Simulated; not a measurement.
# Computing U for Ce in CeAl4Ge2Au, part 2 of 2

Aim: a Hubbard U for Ce in CeAl4Ge2Au from linear response.

functionals named at each step; plane waves, U on orthogonalised atomic orbitals unless named otherwise, collinear spin, no spin–orbit coupling.

So far. Step 5 (PBE, one cell): U on Ce is 5.19 eV. All images of the site are shifted together here, so the value is not converged.

In doubt: a part-filled 4f shell, where there is one, can sit in one of many states, so energies may not be the lowest and differences between runs may mislead.

**6. PBE, q-mesh 2×2×2**

Level of this step: PBE with U on Ce f by linear response, ortho-atomic projectors.

A mesh of wavevectors stands for a supercell in which the shifted site is farther from its images.

File input.yaml:

```yaml
crystal:
  lattice:
    - [2.132214055, 1.231034359, 10.489860189]
    - [-2.132214055, 1.231034359, 10.489860189]
    - [0.0, -2.462068717, 10.489860189]
  atoms:
    - { symbol: Ce, position: [0.5, 0.5, 0.5], spin: 1.1 }
    - { symbol: Al, position: [0.083454, 0.083454, 0.083454] }
    - { symbol: Al, position: [0.307634, 0.307634, 0.307634] }
    - { symbol: Al, position: [0.916546, 0.916546, 0.916546] }
    - { symbol: Al, position: [0.692366, 0.692366, 0.692366] }
    - { symbol: Ge, position: [0.223672, 0.223672, 0.223672] }
    - { symbol: Ge, position: [0.776328, 0.776328, 0.776328] }
    - { symbol: Au, position: [0.0, 0.0, 0.0] }
magnetization:
  spin_polarized: true
kpoints:
  mp_grid: { grid: [8, 8, 8] }
hamiltonian:
  xc: pbe
  hubbard:
    sites: [{ species: Ce, l: f, u_eff: linear-response }]
    projectors: ortho-atomic
    lr: { qmesh: [2, 2, 2] }
scf:
  occupations: { method: fermi_dirac, width: 0.1 }
output:
  eigenvalues: true
```

Command:

```console
$ dft run input.yaml --threads 4 --pin off --max-ram 14336MiB --backend cpu --events-out ev --progress --plain --runs-dir out
```

Numbers of over 12 decimals in the logs are rounded to 6 here.

Output:

```text
[...]
LR-U cycle 1: input U_eff = [0.000] eV
Crystal: 8 atoms, lattice volume = 165.205 Å³
Basis set: ecut = 420 eV, 3209 PW (Γ), FFT grids on a1−a3, a2−a3, a3
Bands: 45, of which v1, the nominal top of the filled ones, is band 36 counted from 1 (35 counted from 0)
Symmetry: 12 space group operations
[...]
k-points: 65 of 512
[...]
Starting moments: Σ|m| = 1.1 μB on 1 of 8 sites
[...]
SCF iter   1: F=—  HF=-30547.399532 eV  |F-HF|=—  |Δ(HF+E_count)|=         —  Δρ=3.39e-1 (↑3.39e-1 ↓2.84e-1)  dr2=3.25e3  dr2_m=1.96e0  M=1.787 μB ∫|m|=1.863 μB  β_m=1.00  ethr=1.00e-1  ⟨swp⟩=4.0  Hψ=17405  notcnv=0
[...]
SCF iter  39: F=-30468.440393 eV  HF=-30468.440393 eV  |F-HF|=0.00e0  |Δ(HF+E_count)|=  3.64e-12  Δρ=5.24e-8 (↑5.24e-8 ↓7.08e-9)  dr2=7.47e-12  dr2_m=9.53e-13  M=0.974 μB ∫|m|=1.028 μB  ethr=1.92e-12 (applied; sched 1.00e-12)  ⟨swp⟩=2.0  Hψ=11297  notcnv=0
SCF 1 converged in 39 iterations: F = -30468.440393 eV  dr2 = 7.47e-12
[...]
LR-U reference ψ shed before the perturbed-orbit SCFs — 0.28 GiB of wavefunction and exchange-operator storage released
NSCF: frozen V_eff on 65 k-points
[...]
Symmetry: 4 space group operations
k-points: 150 of 512
[...]
SCF 4 converged in 11 iterations: F = -30467.767883 eV  dr2 = 1.48e-9
[...]
SCF 5 converged in 10 iterations: F = -30467.770114 eV  dr2 = 2.18e-9
[...]
SCF 6 converged in 3 iterations: F = -30467.770114 eV  dr2 = 5.30e-10
Symmetry: 2 space group operations
k-points: 260 of 512
[...]
SCF 7 converged in 4 iterations: F = -30467.770114 eV  dr2 = 4.86e-8
[...]
SCF converged after 3 iterations
[...]
Magnetization: 1.0330 μB (36.0165 up, 34.9835 down)
Absolute magnetization: 1.0969 μB (∫|ρ↑−ρ↓|, with the PAW one-centre terms)
[...]
Per-site moments (μB) at R_I (Å): [(0.991473, 1.256601), (-0.0017954, 1.071069), (-0.000483766, 1.068992), (-0.0017954, 1.071069), (-0.000483766, 1.068992), (-0.00426505, 1.071069), (-0.00426505, 1.071069), (-0.00118368, 1.068992)]
Free energy (F): -30467.770114 eV
[...]
Internal energy: -30467.701294 eV  (E = F + TS)
E sigma→0 (E₀):  -30467.735704 eV
Entropy (-TS):   -0.068821 eV (-8.603 meV/atom)
Fermi energy:    10.428858 eV
[...]
--- Band table (eV; the first three rows and the last of 300) ---
  k-point 0 ↑: bands = [... 32 lower, 9.4393, 10.3225, 10.6045, 11.1054, 11.1351, 11.1736, 11.6772, 11.7088, ... 5 higher]
  k-point 1 ↑: bands = [... 32 lower, 8.9956, 9.9899, 10.6837, 10.8544, 11.0361, 11.2766, 11.5213, 11.7904, ... 5 higher]
  k-point 2 ↑: bands = [... 32 lower, 8.4727, 8.7358, 9.7690, 10.2176, 10.3861, 11.2401, 12.0371, 12.2242, ... 5 higher]
  k-point 149 ↓: bands = [... 32 lower, 9.5428, 10.4929, 10.5572, 10.9241, 10.9638, 11.4637, 11.5683, 12.9995, ... 5 higher]
Occupation matrices written to <dir>
```

Run time: 32 min. Hardware: 4 threads of Arm Neoverse V2, shared host; peak memory 8.9 GiB; 2.1 h of CPU time.

Site by site:

| site | electrons | χ₀ (1/eV) | χ (1/eV) | U (eV) |
| --- | --- | --- | --- | --- |
| Ce1 | 1.196 | -4.388 | -0.1738 | 5.52 |

For Ce1 the on-site elements alone give 1/χ₀ − 1/χ = 5.53 eV, the inverses of the full matrices 5.48 eV, and the program reports 5.52 eV, after an interpolation towards a dense mesh that it makes on unshifted meshes and on single cells of several shells. The state, moments and gap printed next belong to the closing SCF at this U.

Numbers from this step:

```
magnetization  : 1.033 μB
final state    : ferromagnetic
largest moment : 0.991 μB
```

U on Ce is 5.52 eV here against 5.19 eV (+6 %) in the run that differs in the way the response is sampled alone (PBE, one cell), at 1.4 times its CPU time. Only one of the two values carries the program's interpolation, which is part of the difference.

The run warns that the state on which the response was measured is in doubt.

**7. PBE, q-mesh 2×2×2**

This input is changed on purpose, to see how the response run answers a poor choice.

input.yaml: that of step 6 with these lines changed.

```diff
@@ -17,3 +17,3 @@
 kpoints:
-  mp_grid: { grid: [8, 8, 8] }
+  mp_grid: { grid: [12, 12, 12] }
 hamiltonian:
@@ -23,5 +23,6 @@
     projectors: ortho-atomic
-    lr: { qmesh: [2, 2, 2] }
+    lr: { qmesh: [2, 2, 2], d_alpha: 0.05 }
 scf:
   occupations: { method: fermi_dirac, width: 0.1 }
+  max_iter: 100
 output:
```

Output:

```text
Error: inconsistent input (hamiltonian.hubbard.lr.d_alpha, hamiltonian.hubbard.lr.qmesh): on qmesh the responses are derivatives, which take no amplitude; drop d_alpha or qmesh
```

Wall time 0.05 s (4 threads); peak memory 0.085 GiB.

The input was rejected at the start.

The program's message: “Error: inconsistent input (hamiltonian.hubbard.lr.d_alpha, hamiltonian.hubbard.lr.qmesh): on qmesh the responses are derivatives, which take no amplitude; drop d_alpha or qmesh”

The fault put into the input: d_alpha beside a q mesh.

**8. Comparison**

1 further run (PBE, shifted q-mesh 2×2×2) did not converge, ran out of time or was refused, and is not shown.

| run | k-mesh | state of the response | U(Ce) (eV) | largest moment at that U (μB) | CPU time |
| --- | --- | --- | --- | --- | --- |
| PBE | 9×9×9 | - | 0 | 0.84 | 2.5 min |
| PBE, one cell | 8×8×8 | chosen order | 5.19 | 0.99 | 1.5 h |
| PBE, q-mesh 2×2×2 | 8×8×8 | chosen order | 5.52 | 0.99 | 2.1 h |

**9. Outcome**

```
U(Ce), one-shot value on the finest mesh : 5.52 eV
range of U(Ce) over these recipes        : 5.19 to 5.52 eV
```

What this shows: Linear response puts U for Ce in CeAl4Ge2Au at 5.5 eV (PBE, q-mesh 2×2×2), and the recipes tried spread from 5.2 to 5.5 eV. The cheapest one-shot value (PBE, one cell) is 5.19 eV and that on the finest mesh (PBE, q-mesh 2×2×2) 5.52 eV, -6 % apart, at 1.4 times the CPU time. Every run warned that its reference state is in doubt. The magnetic states on which the responses were measured: chosen order; 1 start finished among the 1 run to choose the order. Open 4f shells have many stationary orbital fillings and no spin–orbit coupling acts here, so energy differences of a few meV can stem from the filling and not from the order.

[Logs and program files are shortened in this print: banners, set-up blocks, solver, clock and traceback lines can be left out without a mark of their own.]

[Logs are printed without paths, hosts, clocks, repeated set-up lines and the standing remarks that a program may print on its own settings, such as how far it seeks lower states.]

[Hosts, paths, dates, database ids (printed as entryN), source tags and the programs' standing remarks are cut or masked in the printed files.]

[Where a cell is said to come from a database of computed structures, the database is the Materials Project.]
